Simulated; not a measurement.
## BN (P6_3/mmc): a sound gap and some common mistakes

A sound PBE run on BN (P6_3/mmc) is set beside faulty ones.

Method: DFT, PBE, plane waves, PAW.

The database entry behind the starting cell differs from later determinations by our own check (about 0.3 % short, minor phase), so it need not match the best structure at ambient conditions.

## (1) Starting point

The structure is hexagonal, space group P6_3/mmc (No. 194). The conventional cell has a = 2.498 Å, b = 2.498 Å, c = 6.636 Å, α = 90.00°, β = 90.00°, γ = 120.00°. Nearest to B lie 3 N at 1.44 Å. N has 3 B at 1.44 Å nearest. Farther neighbours and most contacts between anions are not listed.

The cell and positions come from the Crystallography Open Database and are kept as given unless a step says otherwise. The default PAW set here is soft_2. Its files were made with PBE.

## (2) The sound run: PBE bands

The cheap functional maps the bands first; the places of the edges decide which points the dearer methods must see.

File input.yaml:

```yaml
crystal:
  lattice:
    - [2.49824, 0.0, 0.0]
    - [-1.24912, 2.1635393048, 0.0]
    - [0.0, 0.0, 6.6357]
  atoms:
    - { symbol: B, position: [0.3333333333, 0.6666666667, 0.25] }
    - { symbol: B, position: [0.6666666667, 0.3333333333, 0.75] }
    - { symbol: "N", position: [0.3333333333, 0.6666666667, 0.75] }
    - { symbol: "N", position: [0.6666666667, 0.3333333333, 0.25] }
kpoints:
  mp_grid: { grid: [12, 12, 4] }
  band_path:
    path:
      - [[0.0, 0.0, 0.0], [0.5, 0.0, 0.0], [0.33333333, 0.33333333, 0.0], [0.0, 0.0, 0.0], [0.0, 0.0, 0.5], [0.5, 0.0, 0.5], [0.33333333, 0.33333333, 0.5], [0.0, 0.0, 0.5]]
      - [[0.5, 0.0, 0.5], [0.5, 0.0, 0.0]]
      - [[0.33333333, 0.33333333, 0.5], [0.33333333, 0.33333333, 0.0]]
    npoints: 10
hamiltonian:
  xc: pbe
scf:
  occupations: { method: fermi_dirac, width: 0.02 }
  n_extra_bands: 5
output:
  eigenvalues: true
  write_density: true
  write_potential: true
  elf: true
  volumetric_format: npy
```

Launch:

```
dft run input.yaml --threads 2 --pin off --max-ram 92160MiB --backend cuda --events-out ev --progress --plain --runs-dir out --devices 1 --max-vram 13GiB  # rebuilt from the run's record
```

Numbers of over 12 decimals in the logs are rounded to 6 here.

Log:

```text
scf.n_extra_bands = 5 over 8 filled bands (N_el = 16.0): the run solves 13 bands
GPUs: using 1 of 1 available (devices: 1).
Engine: dft, x86_64-unknown-linux-gnu
Pseudopotentials: kind: paw
Pseudopotential: B, paw, valence charge 3, recommended cutoff 420 eV (normal), B.paw
Pseudopotential: N, paw, valence charge 5, recommended cutoff 420 eV (normal), N.paw
Functional definition: PBE
  parameter kappa = 0.804
  parameter beta = 0.066725
  exchange = pbe_x(kappa = kappa, mu = beta*pi^2/3)
  correlation = pbe_c(beta = beta)
device memory: the entry about to start is reckoned to put 1.2 GiB on a device that reports 51.8 GiB free (of which the cap on the GPU budget leaves the run 13.0 GiB)
GPU FFT provider: cuFFT
GPU libraries: cuBLAS 13.8.2, cuFFT 12.4.0, cuSOLVER 12.3.4
Crystal: 4 atoms, lattice volume = 35.866 Å³
Basis set: ecut = 420 eV, 689 PW (Γ)
Bands: 13, of which v1, the nominal top of the filled ones, is band 8 counted from 1 (7 counted from 0)
Symmetry: 24 space group operations
Space group: P63/mmc (ITA 194), of the structure as read, at distance tolerance 3.3e-5 Å
k-points: 57 of 576
Non-local potential: B, projectors of the file, l = 0: 2, l = 1: 2, l = 2: 1
Non-local potential: N, projectors of the file, l = 0: 2, l = 1: 2, l = 2: 1
PAW form: soft (Blöchl's): semilocal exchange-correlation on the pseudo side does not see the compensation charge
PAW one-centre angular grid: B, 110 points (default); XC on 64 Gauss nodes
PAW one-centre angular grid: N, 110 points (default); XC on 64 Gauss nodes
Initial density: superposition of atomic densities (neutral atoms: chi_scale 0, normalization atom), corrected by the library's trained network
Initial wavefunctions: pseudopotential atomic-orbital guess
GPU buffer pool allocated for 14580 grid points (all kernels)
GPU transforms: local potential and band sums: pruned to the plane-wave sphere, on 18×18×45
Functional: x = pbe(κ = 0.804, μ = 0.219515), c = pbe(β = 0.066725)
SCF iter   1: F=—  HF=-1084.800422 eV  |F-HF|=—  |Δ(HF+E_count)|=         —  Δρ=1.47e-3  dr2=2.10e-4  ethr=1.77e-3  ⟨swp⟩=6.1  Hψ=4506  notcnv=0
preconditioner: auto → none  [insulator: Δε(μ)=4.289 eV  Ē_g=16.650 eV  σ=0.020 eV  W_gap=1.00  n_scr=4 (ndim 8)  ℏωp=24.8 eV  f_vac=0.022  D(μ)=0.00/eV (n_scr^D=0)  ε∞_Penn≈3.2]
SCF iter   2: F=—  HF=-1084.801471 eV  |F-HF|=—  |Δ(HF+E_count)|=   1.05e-3  Δρ=7.45e-4  dr2=4.27e-5  ethr=1.32e-6  ⟨swp⟩=2.2  Hψ=1832  notcnv=0  defer=38
SCF iter   3: F=—  HF=-1084.801794 eV  |F-HF|=—  |Δ(HF+E_count)|=   3.23e-4  Δρ=3.38e-4  dr2=8.66e-6  ethr=2.67e-7  ⟨swp⟩=2.0  Hψ=1097  notcnv=0  defer=38
iter 4 did not close the SCF: its close was put off for the readings that it lacked (scf_convergence_deferred on its scf_iter line)
SCF iter   4: F=-1084.801869 eV  HF=-1084.801869 eV  |F-HF|=3.17e-7  |Δ(HF+E_count)|=   7.53e-5  Δρ=2.31e-5  dr2=6.56e-8  ethr=5.41e-8  ⟨swp⟩=2.1  Hψ=1138  notcnv=0  defer=38
iter 5 did not close the SCF: its close was put off for the readings that it lacked (scf_convergence_deferred on its scf_iter line)
SCF iter   5: F=-1084.801869 eV  HF=-1084.801869 eV  |F-HF|=8.09e-9  |Δ(HF+E_count)|=   3.47e-7  Δρ=4.81e-6  dr2=4.99e-9  ethr=4.10e-10  ⟨swp⟩=2.0  Hψ=1136  notcnv=0  defer=38
SCF iter   6: F=-1084.801869 eV  HF=-1084.801869 eV  |F-HF|=2.30e-10  |Δ(HF+E_count)|=   1.05e-8  Δρ=6.49e-7  dr2=7.89e-11  ethr=3.12e-11  ⟨swp⟩=4.2  Hψ=2895  notcnv=0
SCF 1 converged in 6 iterations: F = -1084.801869 eV  dr2 = 7.89e-11
[...]
device memory: the entry about to start is reckoned to put 0.8 GiB on a device that reports 54.0 GiB free (of which the cap on the GPU budget leaves the run 13.0 GiB)
NSCF: frozen V_eff on 93 k-points, pencils in batches of 32, up to order 60
SCF converged after 6 iterations
Free energy (F): -1084.801869 eV
Harris-Foulkes:  -1084.801869 eV  (|F-HF|=2.30e-10)
Internal energy: -1084.801869 eV  (E = F + TS)
E sigma→0 (E₀):  -1084.801869 eV
Fermi energy:    6.955085 eV
--- Per-component energies (eV) ---
  E_band       = -37.449839
  E_kinetic    = 367.634256
  E_local      = -693.890090  (includes V_loc(G=0)·N_el)
  E_nonlocal   = 115.817566
  E_hartree    = 223.929579
  E_xc         = -184.631298
  E_vxc        = -229.080254  (∫ρ·V_xc dr)
  E_paw        = -413.730872  (= ΣΔE_a)
  E_vpaw       = -45.790782  (= ΣTr[D̂ρ^β])
  E_aug_tail   = 0.000198  (compensation charges beyond the density's cutoff)
  E_ewald      = -499.931209
  E_smearing   = -0.000000  (= −TS)
  E_closure    = 0.000000  (closes the sum)
  Σ components = -1084.801869   (vs F -1084.801869, Δ=0.00e0)
--- Band table (eV; the first three rows and the last of 57) ---
  k-point 0: bands = [... 4 lower, 3.4723, 3.4723, 3.5094, 3.5094, 10.0609, 15.1421, 16.4271, 16.4271, ... 1 higher]
  k-point 1: bands = [... 4 lower, 3.4778, 3.4778, 3.5036, 3.5036, 10.7629, 14.2441, 16.4450, 16.4450, ... 1 higher]
  k-point 2: bands = [... 4 lower, 3.4903, 3.4903, 3.4903, 3.4903, 12.4360, 12.4360, 16.4878, 16.4878, ... 1 higher]
  k-point 56: bands = [... 4 lower, -2.3641, -2.3641, 4.7929, 4.7929, 9.4565, 9.4565, 16.8378, 16.8378, ... 1 higher]
```

It took 3.2 s on 1 × NVIDIA H100 80GB HBM3 (shared by 6 runs) with 2 threads of AMD EPYC 7R13 (Zen 3), shared host; peak memory 0.89 GiB; 3.7 s of CPU time.

In the SCF lines HF is the Harris–Foulkes energy and dr2 the Hartree energy of the density residual, in eV; the loop may stop once dr2 is under the threshold and the program's other checks hold. Hψ counts applications of the Hamiltonian.

This step gave:

- filled bands: 8
- gap: 4.252 eV
- valence top at: k = (0.300, 0.300, 0.000)
- conduction bottom at: M
- least direct gap: 4.664 eV

The gap is indirect, with the least direct gap 0.41 eV higher.

## (3) Faulty input 1

input.yaml, the sections that differ from step 2:

```yaml
kpoints:
  mp_grid: { grid: [1, 1, 1] }
output:
  eigenvalues: true
# crystal, hamiltonian, scf: as in step 2
```

Log:

```text
[...]
GPUs: using 1 of 1 available (devices: 1).
[...]
GPU FFT provider: cuFFT
GPU libraries: cuBLAS 13.8.2, cuFFT 12.4.0, cuSOLVER 12.3.4
Crystal: 4 atoms, lattice volume = 35.866 Å³
Basis set: ecut = 420 eV, 689 PW (Γ)
Bands: 13, of which v1, the nominal top of the filled ones, is band 8 counted from 1 (7 counted from 0)
[... 1 set-up line left out ...]
[...]
k-points: 1
[...]
GPU buffer pool allocated for 14580 grid points (all kernels)
[...]
SCF iter   1: F=—  HF=-1072.579225 eV  |F-HF|=—  |Δ(HF+E_count)|=         —  Δρ=1.17e-1  dr2=1.54e0  ethr=1.77e-3  ⟨swp⟩=5.0  Hψ=71  notcnv=0
[...]
SCF iter   7: F=-1072.307594 eV  HF=-1072.307594 eV  |F-HF|=3.49e-10  |Δ(HF+E_count)|=   1.86e-7  Δρ=5.52e-6  dr2=4.82e-9  ethr=6.25e-10  ⟨swp⟩=7.0  Hψ=50  notcnv=0
SCF 1 converged in 7 iterations: F = -1072.307594 eV  dr2 = 4.82e-9
[...]
SCF converged after 7 iterations
Free energy (F): -1072.307594 eV
[...]
Internal energy: -1072.307594 eV  (E = F + TS)
E sigma→0 (E₀):  -1072.307594 eV
Fermi energy:    7.178083 eV
[...]
--- Band table (eV) ---
  k-point 0: bands = [... 4 lower, 4.2504, 4.2504, 4.2919, 4.2919, 10.0481, 15.4438, 16.9499, 16.9499, ... 1 higher]
```

Wall time 1.4 s (1 × NVIDIA H100 80GB HBM3 (shared by 6 runs) with 2 threads); peak memory 0.82 GiB.

It printed:

* Fermi energy: 7.178 eV
* gap: 5.756 eV
* least direct gap: 5.756 eV

What is the fault?

The run ended normally, though the input holds a fault or crude settings.

The fault: gap read at the zone centre alone. One k point gives a poor density, and only the levels at Γ. The gap by band count reads 5.76 eV against 4.25 eV.

## (4) Faulty input 2

input.yaml, the sections that differ from step 3:

```yaml
kpoints:
  mp_grid: { grid: [12, 12, 4] }
  band_path:
    path:
      - [0.0, 0.0, 0.0]
      - [0.5, 0.0, 0.0]
      - [0.33333333, 0.33333333, 0.0]
      - [0.0, 0.0, 0.5]
      - [0.5, 0.0, 0.5]
      - [0.33333333, 0.33333333, 0.5]
      - [0.299999997, 0.299999997, 0.0]
    npoints: 1
scf:
  occupations: { method: fermi_dirac, width: 0.05 }
  n_extra_bands: 5
  max_iter: 60
output:
  eigenvalues: true
  write_density: true
  write_potential: true
  elf: true
  volumetric_format: npy
total_charge: 1
# crystal, hamiltonian: as in step 3
```

Log:

```text
[...]
GPUs: using 1 of 1 available (devices: 1).
[...]
GPU FFT provider: cuFFT
GPU libraries: cuBLAS 13.8.2, cuFFT 12.4.0, cuSOLVER 12.3.4
Crystal: 4 atoms, lattice volume = 35.866 Å³
Basis set: ecut = 420 eV, 689 PW (Γ)
Bands: 13, of which v1, the nominal top of the filled ones, is band 8 counted from 1 (7 counted from 0)
[... 1 set-up line left out ...]
[...]
k-points: 57 of 576
[...]
GPU buffer pool allocated for 14580 grid points (all kernels)
[...]
SCF iter   1: F=—  HF=-1089.403124 eV  |F-HF|=—  |Δ(HF+E_count)|=         —  Δρ=7.20e-2  dr2=1.44e0  ethr=1.77e-3  ⟨swp⟩=5.8  Hψ=4485  notcnv=0
[...]
SCF iter   7: F=-1088.850452 eV  HF=-1088.850452 eV  |F-HF|=7.72e-10  |Δ(HF+E_count)|=   2.66e-8  Δρ=2.33e-6  dr2=1.48e-9  ethr=2.07e-10  ⟨swp⟩=1.6  Hψ=2599  notcnv=0
SCF 1 converged in 7 iterations: F = -1088.850452 eV  dr2 = 1.48e-9
[...]
NSCF: frozen V_eff on 7 k-points
SCF converged after 7 iterations
Free energy (F): -1088.850452 eV
[...]
Internal energy: -1088.840609 eV  (E = F + TS)
E sigma→0 (E₀):  -1088.845531 eV
Entropy (-TS):   -0.009842 eV (-2.461 meV/atom)
Fermi energy:    3.365590 eV
[...]
--- Band table (eV; the first three rows and the last of 57) ---
  k-point 0: bands = [... 4 lower, 2.8987, 2.8987, 2.9310, 2.9310, 10.7674, 15.0556, 16.3116, 16.3116, ... 1 higher]
  k-point 1: bands = [... 4 lower, 2.9036, 2.9036, 2.9258, 2.9258, 11.3724, 14.3471, 16.3273, 16.3273, ... 1 higher]
  k-point 2: bands = [... 4 lower, 2.9143, 2.9143, 2.9143, 2.9143, 12.8224, 12.8224, 16.3642, 16.3642, ... 1 higher]
  k-point 56: bands = [... 4 lower, -2.6662, -2.6662, 4.1995, 4.1995, 9.7464, 9.7464, 17.5318, 17.5318, ... 1 higher]
```

It took 3.2 s on 1 × NVIDIA H100 80GB HBM3 (shared by 6 runs) with 2 threads; peak memory 0.89 GiB; 4.9 s of CPU time.

It printed:

```
Fermi energy : 3.366 eV
```

**Question.** What is the fault?

The run ended normally, though the input holds a fault or crude settings.

The fault: a charged cell. The added or removed charge fills or empties states, and the cell is no longer the neutral crystal; it is another system.

## (5) Faulty input 3

input.yaml, the sections that differ from step 4:

```yaml
kpoints:
  mp_grid: { grid: [3, 3, 3] }
scf:
  occupations: { method: fermi_dirac, width: 0.02 }
  n_extra_bands: 5
output:
  eigenvalues: true
# crystal, hamiltonian: as in step 4
# total_charge: removed
```

Log:

```text
[...]
GPUs: using 1 of 1 available (devices: 1).
[...]
GPU FFT provider: cuFFT
GPU libraries: cuBLAS 13.8.2, cuFFT 12.4.0, cuSOLVER 12.3.4
Crystal: 4 atoms, lattice volume = 35.866 Å³
Basis set: ecut = 420 eV, 689 PW (Γ)
Bands: 13, of which v1, the nominal top of the filled ones, is band 8 counted from 1 (7 counted from 0)
[... 1 set-up line left out ...]
[...]
k-points: 6 of 27
[...]
GPU buffer pool allocated for 14580 grid points (all kernels)
[...]
SCF iter   1: F=—  HF=-1084.606029 eV  |F-HF|=—  |Δ(HF+E_count)|=         —  Δρ=4.12e-3  dr2=3.42e-3  ethr=1.77e-3  ⟨swp⟩=6.3  Hψ=469  notcnv=0
[...]
SCF iter   6: F=-1084.606749 eV  HF=-1084.606749 eV  |F-HF|=1.14e-9  |Δ(HF+E_count)|=   2.49e-7  Δρ=2.26e-6  dr2=6.64e-10  ethr=6.25e-10  ⟨swp⟩=4.8  Hψ=302  notcnv=0
SCF 1 converged in 6 iterations: F = -1084.606749 eV  dr2 = 6.64e-10
[...]
SCF converged after 6 iterations
Free energy (F): -1084.606749 eV
[...]
Internal energy: -1084.606749 eV  (E = F + TS)
E sigma→0 (E₀):  -1084.606749 eV
Fermi energy:    7.162506 eV
[...]
--- Band table (eV; the first three rows and the last of 6) ---
  k-point 0: bands = [... 4 lower, 3.5159, 3.5159, 3.5533, 3.5533, 10.0594, 15.1694, 16.4400, 16.4400, ... 1 higher]
  k-point 1: bands = [... 4 lower, 3.5254, 3.5254, 3.5436, 3.5436, 11.2558, 13.7001, 16.4706, 16.4706, ... 1 higher]
  k-point 2: bands = [... 4 lower, 1.2342, 1.2956, 1.3869, 3.1271, 11.7295, 12.5622, 13.0210, 15.1341, ... 1 higher]
  k-point 5: bands = [... 4 lower, -2.3341, -2.3341, 4.8116, 4.8116, 9.5129, 9.5129, 16.1569, 17.6611, ... 1 higher]
```

Wall time 2.4 s (1 × NVIDIA H100 80GB HBM3 (shared by 6 runs) with 2 threads); peak memory 0.86 GiB; 2.6 s of CPU time.

It printed:

* Fermi energy: 7.163 eV
* gap: 4.701 eV
* least direct gap: 4.701 eV

**Question.** What is wrong here?

The run ended normally, though the input holds a fault or crude settings.

The fault: gap read off a coarse mesh, no band path. The gap is then the least over a few points, which may miss the edges; the density is rough too. The gap by band count reads 4.70 eV against 4.25 eV.

## (6) Faulty input 4

input.yaml, the sections that differ from step 5:

```yaml
kpoints:
  mp_grid: { grid: [12, 12, 4] }
  band_path:
    path:
      - [0.0, 0.0, 0.0]
      - [0.5, 0.0, 0.0]
      - [0.33333333, 0.33333333, 0.0]
      - [0.0, 0.0, 0.5]
      - [0.5, 0.0, 0.5]
      - [0.33333333, 0.33333333, 0.5]
      - [0.299999997, 0.299999997, 0.0]
    npoints: 1
scf:
  occupations: { method: fermi_dirac, width: 0.02 }
  n_extra_bands: 5
  max_iter: 60
basis:
  ecutwfc: 60
# crystal, hamiltonian, output: as in step 5
```

Log:

```text
Warning: basis.ecutwfc = 60 eV is below the records' recommended 420 eV, and the density's cutoff is lower with it unless basis.ecutrho_ratio is high enough to keep the records' density cutoff: compare with a run at a higher cutoff
Warning: basis.ecutrho_ratio 4 (ecutrho = 240 eV, dense FFT grid 8×8×18): the grid does not resolve the core-correction charge of B (measure 0.96 e/Å^2.5), N (0.69); warned from 0.08. The energy and each atom's force then go with where the atoms sit on the grid: [figures from the program's tests cut] If this deck is also warned that a cutoff or its ratio is below what is recommended, mend that before anything below.  [...]
[...]
GPUs: using 1 of 1 available (devices: 1).
[...]
GPU FFT provider: cuFFT
GPU libraries: cuBLAS 13.8.2, cuFFT 12.4.0, cuSOLVER 12.3.4
Crystal: 4 atoms, lattice volume = 35.866 Å³
Basis set: ecut = 60 eV, 39 PW (Γ)
Bands: 13, of which v1, the nominal top of the filled ones, is band 8 counted from 1 (7 counted from 0)
[... 1 set-up line left out ...]
[...]
k-points: 57 of 576
[...]
GPU buffer pool allocated for 1152 grid points (all kernels)
GPU transforms: local potential and band sums: the whole-box path, slower on large boxes, on 5×8×18 (no pruned transform is built for box sides of 5, 8 points)
[...]
SCF iter   1: F=—  HF=-1015.538372 eV  |F-HF|=—  |Δ(HF+E_count)|=         —  Δρ=3.93e-1  dr2=4.70e1  ethr=1.77e-3  ⟨swp⟩=4.9  Hψ=4193  notcnv=0
[...]
SCF iter   6: F=-987.367895 eV  HF=-987.367895 eV  |F-HF|=1.57e-9  |Δ(HF+E_count)|=   1.33e-8  Δρ=3.40e-6  dr2=3.74e-9  ethr=6.25e-10  ⟨swp⟩=4.7  Hψ=3041  notcnv=0
SCF 1 converged in 6 iterations: F = -987.367895 eV  dr2 = 3.74e-9
[...]
SCF converged after 6 iterations
Free energy (F): -987.367895 eV
[...]
Internal energy: -987.367895 eV  (E = F + TS)
E sigma→0 (E₀):  -987.367895 eV
Fermi energy:    10.741122 eV
[...]
--- Band table (eV; the first three rows and the last of 57) ---
  k-point 0: bands = [... 4 lower, 4.9953, 4.9953, 9.6100, 9.6100, 11.0658, 14.7158, 18.5298, 19.6143, ... 1 higher]
  k-point 1: bands = [... 4 lower, 4.9261, 4.9261, 5.4833, 5.4833, 12.1574, 14.0405, 18.2613, 19.5581, ... 1 higher]
  k-point 2: bands = [... 4 lower, 5.1318, 5.1318, 5.1318, 5.1318, 13.3409, 13.3409, 19.4617, 19.4617, ... 1 higher]
  k-point 56: bands = [... 4 lower, -1.2499, -1.2499, 8.4454, 8.4454, 12.6194, 12.6194, 18.6437, 18.6437, ... 1 higher]
```

Run time: 2.8 s. Hardware: 1 × NVIDIA H100 80GB HBM3 (shared by 6 runs) with 2 threads; peak memory 0.88 GiB; 3.2 s of CPU time.

It printed:

```
Fermi energy     : 10.74 eV
gap              : 0.6871 eV
least direct gap : 1.456 eV
```

Q: What is the fault?

The run ended normally, though the input holds a fault or crude settings.

The fault: cutoff far too low. The basis can't hold the pseudo-orbitals, so levels and energy are far off. The gap by band count reads 0.69 eV against 4.25 eV.

## (7) What came out

```yaml
sound_run: gap 4.25 eV
gap_read_at_the_zone_centre_alone: converged, gap 5.76 eV
a_charged_cell: converged
gap_read_off_a_coarse_mesh_no_band_path: converged, gap 4.70 eV
cutoff_far_too_low: converged, gap 0.69 eV
```

**Reading.** 3 of the 4 faulty inputs ran to the end and printed a gap: a normal exit is no proof of a sound input, and warnings, forces and pressure in the log are worth a look.

[Paths, hosts, dates, memory and timing lines, banners, echoed tables and standing remarks are left out of the program output.]

[Logs are printed without paths, hosts, clocks, repeated set-up lines and the standing remarks that a program may print on its own settings, such as how far it seeks lower states.]

[Runs of the session that timed out or met a known fault of the program may be left out.]

[Cells called generated may have been cut or substituted from an entry of the Crystallography Open Database or the Materials Project.]

[Hosts, paths, dates, database ids (printed as entryN), source tags and the programs' standing remarks are cut or masked in the printed files.]
